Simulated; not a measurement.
## YbB2 (P6/mmm): phonons and vibrational spectra

Aim: the vibrations of YbB2 (P6/mmm), their spectra, and whether the structure is stable.

Program: an electronic-structure code. Level of theory: DFT PBEsol, scalar-relativistic, plane waves, PAW. Results are calculated unless marked as measured.

## (1) The structure

The structure is hexagonal, space group P6/mmm (No. 191). Conventional cell: a = 3.250 Å, b = 3.250 Å, c = 3.732 Å, α = 90.00°, β = 90.00°, γ = 120.00°. Nearest to Yb lie 12 B at 2.65 Å. Nearest to B lie 3 B at 1.88 Å and 6 Yb at 2.65 Å. Farther neighbours are not listed.

Structure file:

```cif
data_structure
_symmetry_space_group_name_H-M 'P 1'
_symmetry_Int_Tables_number 1
_cell_length_a 3.2503
_cell_length_b 3.2503
_cell_length_c 3.7315
_cell_angle_alpha 90.000
_cell_angle_beta 90.000
_cell_angle_gamma 120.000
_cell_volume 34.14
loop_
_atom_site_label
_atom_site_type_symbol
_atom_site_fract_x
_atom_site_fract_y
_atom_site_fract_z
_atom_site_occupancy
Yb1 Yb 0.00000 0.00000 0.00000 1
B2 B 0.33333 0.66667 0.50000 1
B3 B 0.66667 0.33333 0.50000 1
```

## (2) Relaxation

The cell and atoms are relaxed, since residual forces and stress would shift the frequencies.

Contents of input.yaml:

```yaml
crystal:
  lattice:
    - [3.2503, 0.0, 0.0]
    - [-1.62515, 2.8148423699, 0.0]
    - [0.0, 0.0, 3.7315]
  atoms:
    - { symbol: Yb, position: [0.0, 0.0, 0.0] }
    - { symbol: B, position: [0.3333333333, 0.6666666667, 0.5] }
    - { symbol: B, position: [0.6666666667, 0.3333333333, 0.5] }
kpoints:
  mp_grid: { grid: [15, 15, 12] }
hamiltonian:
  xc: pbesol
scf:
  occupations: { method: gaussian, width: 0.1 }
output:
  forces: true
  stress: true
  eigenvalues: true
relax:
  adjacent_minimum: "off"
  f_tol: 0.005
  max_steps: 80
  cell: { stress_tol: 0.05 }
```

On the command line:

```
$ dft run input.yaml --threads 8 --pin off --max-ram 14336MiB --backend cpu --events-out ev --progress --plain --runs-dir out
```

Numbers of over 12 decimals in the logs are rounded to 6 here.

The log of the run:

```text
Engine: dft, x86_64-unknown-linux-gnu
Pseudopotentials: kind: paw
Pseudopotential: Yb, paw, valence charge 24, recommended cutoff 420 eV (normal), Yb.paw
Pseudopotential: B, paw, valence charge 3, recommended cutoff 420 eV (normal), B.paw
Functional definition: PBEsol
  exchange = pbesol_x
  correlation = pbesol_c
Crystal: 3 atoms, lattice volume = 34.140 Å³
Basis set: ecut = 420 eV, 709 PW (Γ), exchange–correlation on 48×48×50 points (8 copies of the dense FFT grid, shifted against one another)
Bands: 19, of which v1, the nominal top of the filled ones, is band 15 counted from 1 (14 counted from 0)
Symmetry: 24 space group operations
Space group: P6/mmm (ITA 191), of the structure as read, at distance tolerance 3.2e-5 Å
k-points: 189 of 2700
Non-local potential: Yb, projectors of the file, l = 0: 3, l = 1: 2, l = 2: 2, l = 3: 3
Non-local potential: B, projectors of the file, l = 0: 2, l = 1: 2, l = 2: 1
PAW form: soft (Blöchl's): semilocal exchange-correlation on the pseudo side does not see the compensation charge
PAW frozen core: Yb, regenerated for the run's functional, and the local potential with it (the file was generated under x = pbe(κ = 0.804, μ = 0.219515), c = pbe(β = 0.066725))
PAW frozen core: B, regenerated for the run's functional, and the local potential with it (the file was generated under x = pbe(κ = 0.804, μ = 0.219515), c = pbe(β = 0.066725))
PAW one-centre angular grid: Yb, 590 points (default); XC on 64 Gauss nodes
PAW one-centre angular grid: B, 110 points (default); XC on 64 Gauss nodes
Initial density: superposition of atomic densities (neutral atoms: chi_scale 0, normalization atom), corrected by the library's trained network
Initial wavefunctions: pseudopotential atomic-orbital guess
Functional: x = pbesol(κ = 0.804, μ = 0.123457), c = pbesol(β = 0.046)
SCF iter   1: F=—  HF=-13983.236058 eV  |F-HF|=—  |Δ(HF+E_count)|=         —  Δρ=9.93e-3  dr2=4.27e-2  ethr=1.77e-3  ⟨swp⟩=5.8  Hψ=18261  notcnv=0
preconditioner: auto → none  [metal: Δε(μ)=0.008 eV  Ē_g=11.028 eV  σ=0.100 eV  W_gap=0.04  n_scr=8 (ndim 8)  ℏωp=33.6 eV  f_vac=0.000  D(μ)=3.18/eV (n_scr^D=40)  sad-step TF]
SCF iter   2: F=—  HF=-13983.231997 eV  |F-HF|=—  |Δ(HF+E_count)|=   4.06e-3  Δρ=1.21e-2  dr2=5.55e-2  ethr=1.42e-4  ⟨swp⟩=1.9  Hψ=7153  notcnv=0  defer=1
SCF iter   3: F=—  HF=-13983.227446 eV  |F-HF|=—  |Δ(HF+E_count)|=   4.55e-3  Δρ=6.25e-3  dr2=1.41e-2  ethr=1.42e-4  ⟨swp⟩=1.0  Hψ=3601  notcnv=0  defer=1
SCF iter   4: F=—  HF=-13983.226195 eV  |F-HF|=—  |Δ(HF+E_count)|=   1.25e-3  Δρ=3.89e-4  dr2=5.67e-5  ethr=4.70e-5  ⟨swp⟩=2.1  Hψ=4315  notcnv=0  defer=1
SCF iter   5: F=—  HF=-13983.226238 eV  |F-HF|=—  |Δ(HF+E_count)|=   4.32e-5  Δρ=5.33e-4  dr2=7.33e-5  ethr=1.89e-7  ⟨swp⟩=2.6  Hψ=7216  notcnv=0  defer=1
SCF iter   6: F=—  HF=-13983.226227 eV  |F-HF|=—  |Δ(HF+E_count)|=   1.15e-5  Δρ=4.48e-5  dr2=5.46e-7  ethr=1.89e-7  ⟨swp⟩=2.1  Hψ=6168  notcnv=0  defer=1
SCF iter   7: F=-13983.226226 eV  HF=-13983.226226 eV  |F-HF|=1.11e-7  |Δ(HF+E_count)|=   2.48e-7  Δρ=1.45e-5  dr2=5.72e-8  ethr=3.33e-10  ⟨swp⟩=8.8  Hψ=23037  notcnv=0
SCF 1 converged in 7 iterations: F = -13983.226226 eV  dr2 = 5.72e-8
  greatest PAW one-centre occupation: 0.997 electrons in one spin orbital (limit 2), on the Yb atom at site 0 (counted from 0), in its partial waves of l = 0
relax step   1: F+E_penalty+E_count = -13983.22622636 eV  Δ(F+E_penalty+E_count) = +0.000e0 eV  max|allowed force component| = 2.899e-16 eV/Å  Δτ_max = 0.0000 Å  P = -2.638 GPa  Ω = 34.140 Å³  (7 SCF iters, dr2 threshold 1.00e-7 eV, accepted)
Crystal: 3 atoms, lattice volume = 33.932 Å³
Basis set: ecut = 420 eV, 685 PW (Γ), exchange–correlation on 48×48×50 points (8 copies of the dense FFT grid, shifted against one another)
Initial density: handed on by an earlier stage of this run
Initial wavefunctions: those handed on with the density
iter 1 solved again at ethr=1.51e-5 eV; its pass at ethr=3.10e-3 eV (dr2=4.54e-3 eV) is discarded
SCF iter   1: F=—  HF=-13983.245636 eV  |F-HF|=—  |Δ(HF+E_count)|=         —  Δρ=4.37e-3  dr2=4.27e-3  ethr=1.51e-5  ⟨swp⟩=2.8  Hψ=28246  notcnv=0
preconditioner: auto → none  [metal: Δε(μ)=0.016 eV  Ē_g=10.990 eV  σ=0.100 eV  W_gap=0.09  n_scr=8 (ndim 8)  ℏωp=33.7 eV  f_vac=0.000  D(μ)=3.40/eV (n_scr^D=52)]
SCF iter   2: F=—  HF=-13983.244732 eV  |F-HF|=—  |Δ(HF+E_count)|=   9.04e-4  Δρ=1.19e-3  dr2=3.30e-4  ethr=1.42e-5  ⟨swp⟩=2.0  Hψ=5616  notcnv=0
SCF iter   3: F=—  HF=-13983.244665 eV  |F-HF|=—  |Δ(HF+E_count)|=   6.72e-5  Δρ=6.29e-4  dr2=5.73e-5  ethr=1.10e-6  ⟨swp⟩=2.0  Hψ=6137  notcnv=0
SCF iter   4: F=—  HF=-13983.244630 eV  |F-HF|=—  |Δ(HF+E_count)|=   3.45e-5  Δρ=1.47e-4  dr2=4.09e-6  ethr=1.91e-7  ⟨swp⟩=2.4  Hψ=5940  notcnv=0
iter 5 did not close the SCF: its close was put off for the readings that it lacked (scf_convergence_deferred on its scf_iter line)
SCF iter   5: F=-13983.244630 eV  HF=-13983.244630 eV  |F-HF|=1.71e-9  |Δ(HF+E_count)|=   5.00e-7  Δρ=2.38e-5  dr2=7.47e-8  ethr=1.36e-8  ⟨swp⟩=2.3  Hψ=5930  notcnv=0
SCF iter   6: F=-13983.244630 eV  HF=-13983.244630 eV  |F-HF|=1.36e-10  |Δ(HF+E_count)|=   2.98e-8  Δρ=4.10e-6  dr2=2.27e-9  ethr=2.49e-10  ⟨swp⟩=5.8  Hψ=23474  notcnv=0
SCF 2 converged in 6 iterations: F = -13983.244630 eV  dr2 = 2.27e-9
relax step   2: F+E_penalty+E_count = -13983.24462978 eV  Δ(F+E_penalty+E_count) = -1.840e-2 eV  max|allowed force component| = 8.450e-16 eV/Å  Δτ_max = 0.0000 Å  P = -1.361 GPa  Ω = 33.932 Å³  energy of the carried Pulay correction = +1.151e-4 eV  (6 SCF iters, dr2 threshold 3.00e-7 eV, accepted)
Crystal: 3 atoms, lattice volume = 33.648 Å³
Basis set: ecut = 420 eV, 661 PW (Γ), exchange–correlation on 48×48×50 points (8 copies of the dense FFT grid, shifted against one another)
iter 1 solved again at ethr=1.42e-4 eV; its pass at ethr=3.10e-3 eV (dr2=4.26e-2 eV) is discarded
SCF iter   1: F=—  HF=-13983.250309 eV  |F-HF|=—  |Δ(HF+E_count)|=         —  Δρ=1.19e-2  dr2=4.22e-2  ethr=1.42e-4  ⟨swp⟩=2.0  Hψ=21547  notcnv=0
preconditioner: auto → none  [metal: Δε(μ)=0.003 eV  Ē_g=10.992 eV  σ=0.100 eV  W_gap=0.02  n_scr=8 (ndim 8)  ℏωp=33.9 eV  f_vac=0.000  D(μ)=3.86/eV (n_scr^D=58)]
SCF iter   2: F=—  HF=-13983.247874 eV  |F-HF|=—  |Δ(HF+E_count)|=   2.43e-3  Δρ=4.93e-3  dr2=8.96e-3  ethr=1.41e-4  ⟨swp⟩=1.7  Hψ=4717  notcnv=0
SCF iter   3: F=—  HF=-13983.247045 eV  |F-HF|=—  |Δ(HF+E_count)|=   8.29e-4  Δρ=2.54e-3  dr2=1.68e-3  ethr=2.99e-5  ⟨swp⟩=1.5  Hψ=4387  notcnv=0
SCF iter   4: F=—  HF=-13983.246917 eV  |F-HF|=—  |Δ(HF+E_count)|=   1.28e-4  Δρ=1.83e-4  dr2=8.19e-6  ethr=5.59e-6  ⟨swp⟩=1.8  Hψ=5485  notcnv=0
SCF iter   5: F=—  HF=-13983.246895 eV  |F-HF|=—  |Δ(HF+E_count)|=   2.11e-5  Δρ=6.68e-5  dr2=7.04e-7  ethr=2.73e-8  ⟨swp⟩=2.7  Hψ=7062  notcnv=0
SCF iter   6: F=—  HF=-13983.246896 eV  |F-HF|=—  |Δ(HF+E_count)|=   9.17e-7  Δρ=4.36e-5  dr2=4.71e-7  ethr=1.00e-9  ⟨swp⟩=8.7  Hψ=23810  notcnv=0
SCF iter   7: F=-13983.246896 eV  HF=-13983.246896 eV  |F-HF|=1.64e-8  |Δ(HF+E_count)|=   4.06e-8  Δρ=9.00e-6  dr2=2.20e-8  ethr=1.00e-9  ⟨swp⟩=4.5  Hψ=16831  notcnv=0
SCF 3 converged in 7 iterations: F = -13983.246896 eV  dr2 = 2.20e-8
relax step   3: F+E_penalty+E_count = -13983.24689628 eV  Δ(F+E_penalty+E_count) = -2.267e-3 eV  max|allowed force component| = 2.282e-16 eV/Å  Δτ_max = 0.0000 Å  P = -0.156 GPa  Ω = 33.648 Å³  energy of the carried Pulay correction = +3.510e-4 eV  (7 SCF iters, dr2 threshold 3.00e-7 eV, accepted)
[...]
relax step   4: F+E_penalty+E_count = -13983.24694605 eV  Δ(F+E_penalty+E_count) = -4.977e-5 eV  max|allowed force component| = 1.234e-16 eV/Å  Δτ_max = 0.0000 Å  P = +0.003 GPa  Ω = 33.612 Å³  energy of the carried Pulay correction = +3.805e-4 eV  (6 SCF iters, dr2 threshold 1.24e-7 eV, accepted)
Basis set: ecut = 420 eV, 661 PW (Γ), exchange–correlation on 48×48×54 points (8 copies of the dense FFT grid, shifted against one another)
Initial wavefunctions: pseudopotential atomic-orbital guess (no wavefunctions were taken with the density)
iter 1 solved again at ethr=1.91e-8 eV; its pass at ethr=3.10e-3 eV (dr2=5.73e-6 eV) is discarded
SCF iter   1: F=—  HF=-13983.246642 eV  |F-HF|=—  |Δ(HF+E_count)|=         —  Δρ=4.66e-5  dr2=7.72e-8  ethr=1.91e-8  ⟨swp⟩=5.1  Hψ=32873  notcnv=0
preconditioner: auto → none  [metal: Δε(μ)=0.014 eV  Ē_g=11.027 eV  σ=0.100 eV  W_gap=0.08  n_scr=8 (ndim 8)  ℏωp=33.9 eV  f_vac=0.000  D(μ)=3.50/eV (n_scr^D=52)]
SCF iter   2: F=—  HF=-13983.246641 eV  |F-HF|=—  |Δ(HF+E_count)|=   1.72e-6  Δρ=2.43e-5  dr2=2.81e-8  ethr=2.57e-10  ⟨swp⟩=2.1  Hψ=6365  notcnv=0
SCF iter   3: F=—  HF=-13983.246641 eV  |F-HF|=—  |Δ(HF+E_count)|=   5.97e-8  Δρ=5.26e-6  dr2=3.89e-9  ethr=9.36e-11  ⟨swp⟩=2.4  Hψ=5236  notcnv=0
SCF iter   4: F=—  HF=-13983.246641 eV  |F-HF|=—  |Δ(HF+E_count)|=  7.77e-10  Δρ=1.36e-6  dr2=1.11e-10  ethr=1.30e-11  ⟨swp⟩=2.1  Hψ=5740  notcnv=0
iter 5 did not close the SCF: its close was put off for the readings that it lacked (scf_convergence_deferred on its scf_iter line)
SCF iter   5: F=-13983.246641 eV  HF=-13983.246641 eV  |F-HF|=1.82e-12  |Δ(HF+E_count)|=  1.71e-10  Δρ=1.53e-7  dr2=1.84e-12  ethr=1.00e-12  ⟨swp⟩=2.0  Hψ=4671  notcnv=0
SCF iter   6: F=-13983.246641 eV  HF=-13983.246641 eV  |F-HF|=3.64e-12  |Δ(HF+E_count)|=  3.64e-12  Δρ=5.02e-8  dr2=4.09e-13  ethr=1.00e-12  ⟨swp⟩=6.3  Hψ=20471  notcnv=0
SCF 5 converged in 6 iterations: F = -13983.246641 eV  dr2 = 4.09e-13
relax step   5: F+E_penalty+E_count = -13983.24664061 eV  Δ(F+E_penalty+E_count) = +3.054e-4 eV  max|allowed force component| = 1.604e-16 eV/Å  Δτ_max = 0.0000 Å  P = -0.003 GPa  Ω = 33.612 Å³  stress off target by 1.84e-2 GPa  SCF on the basis re-selected at this cell (its energy is not comparable with the rows above)  (6 SCF iters)
basis re-selected at this cell: Δ(F+E_penalty+E_count) = +3.054e-4 eV, ΔP = -0.006 GPa vs the last step (what re-selecting the basis moved, of the pressure what is left beyond the Pulay correction that the steps carried, after the strain that the cell walked since its last selection, with what the two solves' SCF thresholds leave and, on support functions, any second-order correction that the steps lacked; it is no measure of the basis error at this ecutwfc). The dense FFT grid was sized anew with the basis: this SCF ran on 24×24×27 points, the steps before it on 24×24×25, so part of this shift can come from that change (see relax.cell in the input reference). [rest of the remark cut]
SCF converged after 6 iterations
Free energy (F): -13983.246641 eV
Harris-Foulkes:  -13983.246641 eV  (|F-HF|=3.64e-12)
Internal energy: -13983.229150 eV  (E = F + TS)
E sigma→0 (E₀):  -13983.237895 eV
Entropy (-TS):   -0.017491 eV (-5.830 meV/atom)
Fermi energy:    15.153218 eV
--- Per-component energies (eV) ---
  E_band       = 173.741265
  E_kinetic    = 468.022677
  E_local      = -5635.744945  (includes V_loc(G=0)·N_el)
  E_nonlocal   = 547.888651
  E_hartree    = 2475.112622
  E_xc         = -233.779051
  E_vxc        = -289.218688  (∫ρ·V_xc dr)
  E_paw        = -7372.377224  (= ΣΔE_a)
  E_vpaw       = 132.568276  (= ΣTr[D̂ρ^β])
  E_aug_tail   = -0.000003  (compensation charges beyond the density's cutoff)
  E_ewald      = -4233.510492
  E_core_change = 1.158616  (= ΣΔE_core)
  E_smearing   = -0.017491  (= −TS)
  E_closure    = 0.000000  (closes the sum)
  Σ components = -13983.246641   (vs F -13983.246641, Δ=0.00e0)
--- Forces (eV/Å), atoms counted from 1 ---
  atom   1  Yb     0.00000000     0.00000000     0.00000000
  atom   2  B      0.00000000    -0.00000000     0.00000000
  atom   3  B      0.00000000     0.00000000    -0.00000000
  max |Σ_I F_I| component: 1.48e-16 eV/Å
--- Stress (GPa, compression-positive) ---
       -0.014183       0.000000       0.000000
        0.000000      -0.014183       0.000000
        0.000000       0.000000       0.018364
  P = ⅓ Tr σ = -0.0033 GPa (-0.033 kbar)
--- Band table (eV; the first three rows and the last of 189) ---
  k-point 0: bands = [... 11 lower, 14.7596, 14.7739, 14.7739, 14.8170, 15.2449, 21.7691, 21.7691, 21.9150]
  k-point 1: bands = [... 11 lower, 14.7643, 14.8170, 14.9370, 14.9370, 15.6928, 21.2907, 21.2907, 21.5942]
  k-point 2: bands = [... 11 lower, 14.7777, 14.8170, 15.1904, 15.1904, 16.5325, 20.4127, 20.4127, 21.1334]
  k-point 188: bands = [... 11 lower, 14.7593, 14.7593, 14.7738, 14.7738, 14.8514, 21.7584, 23.9788, 24.3433]
--- Relaxed structure (4 steps of the walk, 4 accepted, 1 SCFs on fresh bases) ---
  F+E_penalty+E_count = -13983.24664061 eV   max|allowed force component| = 1.604e-16 eV/Å   (the final SCF, on the basis selected at the relaxed cell)
  cell:  # Å, volume = 33.6122 Å³
    - [3.201110, 0, 0.0]
    - [-1.600555, 2.772242, 0]
    - [0.0, 0, 3.787605]
  atoms:
    - { symbol: Yb, position: [0, 0, 0] }
    - { symbol: B, position: [0.333333, 0.666667, 0.5] }
    - { symbol: B, position: [0.666667, 0.333333, 0.5] }
```

Elapsed: 4.7 s, on 8 threads of Intel Xeon Platinum 8488C (Sapphire Rapids), shared host; peak memory 0.55 GiB.

The steps of the relaxation:

```
step  energy less that of the first step (eV)  largest force component (eV/Å)  pressure (GPa)  volume (Å³)
   1                                   0.0000                          0.0000           -2.64        34.14
   2                                  -0.0184                          0.0000           -1.36        33.93
   3                                  -0.0207                          0.0000           -0.16        33.65
   4                                  -0.0207                          0.0000            0.00        33.61
  5*                                  -0.0204                          0.0000            0.00        33.61
```

Relaxation steps marked * repeat the geometry before them on a plane-wave basis chosen anew for their cell, so energy and pressure can jump there.

The run keeps the 24 symmetry operations that it works with, so distortions that break them were not tested.

```
conventional cell, symmetrised  before  after  change
                         a (Å)   3.250  3.201  -1.5 %
                         b (Å)   3.250  3.201  -1.5 %
                         c (Å)   3.732  3.788  +1.5 %
              volume (Å³/atom)   11.38  11.20  -1.5 %
```

Final coordinates:

```xyz
3
Lattice="3.2011 0.0000 0.0000 -1.6006 2.7722 0.0000 0.0000 0.0000 3.7876" Properties=species:S:1:pos:R:3 pbc="T T T"
Yb    0.0000    0.0000    0.0000
B     0.0000    1.8482    1.8938
B     1.6006    0.9241    1.8938
```

Numbers from this step:

| Quantity | Value |
| --- | --- |
| pressure | -0.003334 GPa |
| volume per atom | 11.20 Å³ |
| gap on the k-mesh | 0 eV |

In this step the volume went from 11.38 to 11.20 Å³/atom.

(Part 1 of 3 ends here.)

[Logs are printed without paths, hosts, clocks, repeated set-up lines and the standing remarks that a program may print on its own settings, such as how far it seeks lower states.]

[Hosts, paths, dates, database ids (printed as entryN), source tags and the programs' standing remarks are cut or masked in the printed files.]
